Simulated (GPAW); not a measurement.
Planning a run of GPAW 26.7.0 on ScHO2 (R-3m). The input:

```python
import json
import numpy as np
from gpaw.mpi import world
from gpaw.response.g0w0 import G0W0

gw = G0W0('full.gpw',
    filename='gw',
    kpts=[0, 4, 10, 12],
    bands=(10, 14),
    ecut=100,
    nbands=93,
    integrate_gamma='WS',
    ppa=True)
gw.calculate()
res = {mode: {k: v for k, v in r.items() if k != 'sigma_eskwn'}
       for mode, r in gw.all_results.items()}

if world.rank == 0:
    with open('result.json', 'w') as f:
        json.dump(res, f, default=lambda x: x.tolist())
```

```sh
mpirun -n 4 gpaw python run.py
```

The stored states that it reads are on a 4×4×4 mesh. The structure is trigonal, space group R-3m (No. 166). The conventional cell has a = 3.233 Å, b = 3.233 Å, c = 13.593 Å, α = 90.00°, β = 90.00°, γ = 120.00°. Sc has 6 O at 2.14 Å nearest. Nearest to H lie 2 O at 1.22 Å. Nearest to O lie 1 H at 1.22 Å and 3 Sc at 2.14 Å. Farther neighbours and most contacts between anions are not listed.

How long will it take on 4 MPI ranks of Arm Neoverse V1, shared host, and how much memory?

It took 68 s; on shared hardware allow 34 s to 2.3 min. Peak host memory was 1.5 GiB.

The screening grows as filled bands × empty bands × pairs of k points, times the square of the screening basis for the matrix.

[Paths, hosts, dates, memory and timing lines, banners, echoed tables and standing remarks are left out of the program output.]

[Logs are printed without paths, hosts, clocks, repeated set-up lines and the standing remarks that a program may print on its own settings, such as how far it seeks lower states.]

[Runs of the session that timed out or met a known fault of the program may be left out.]

[Hosts, paths, dates, database ids (printed as entryN), source tags and the programs' standing remarks are cut or masked in the printed files.]
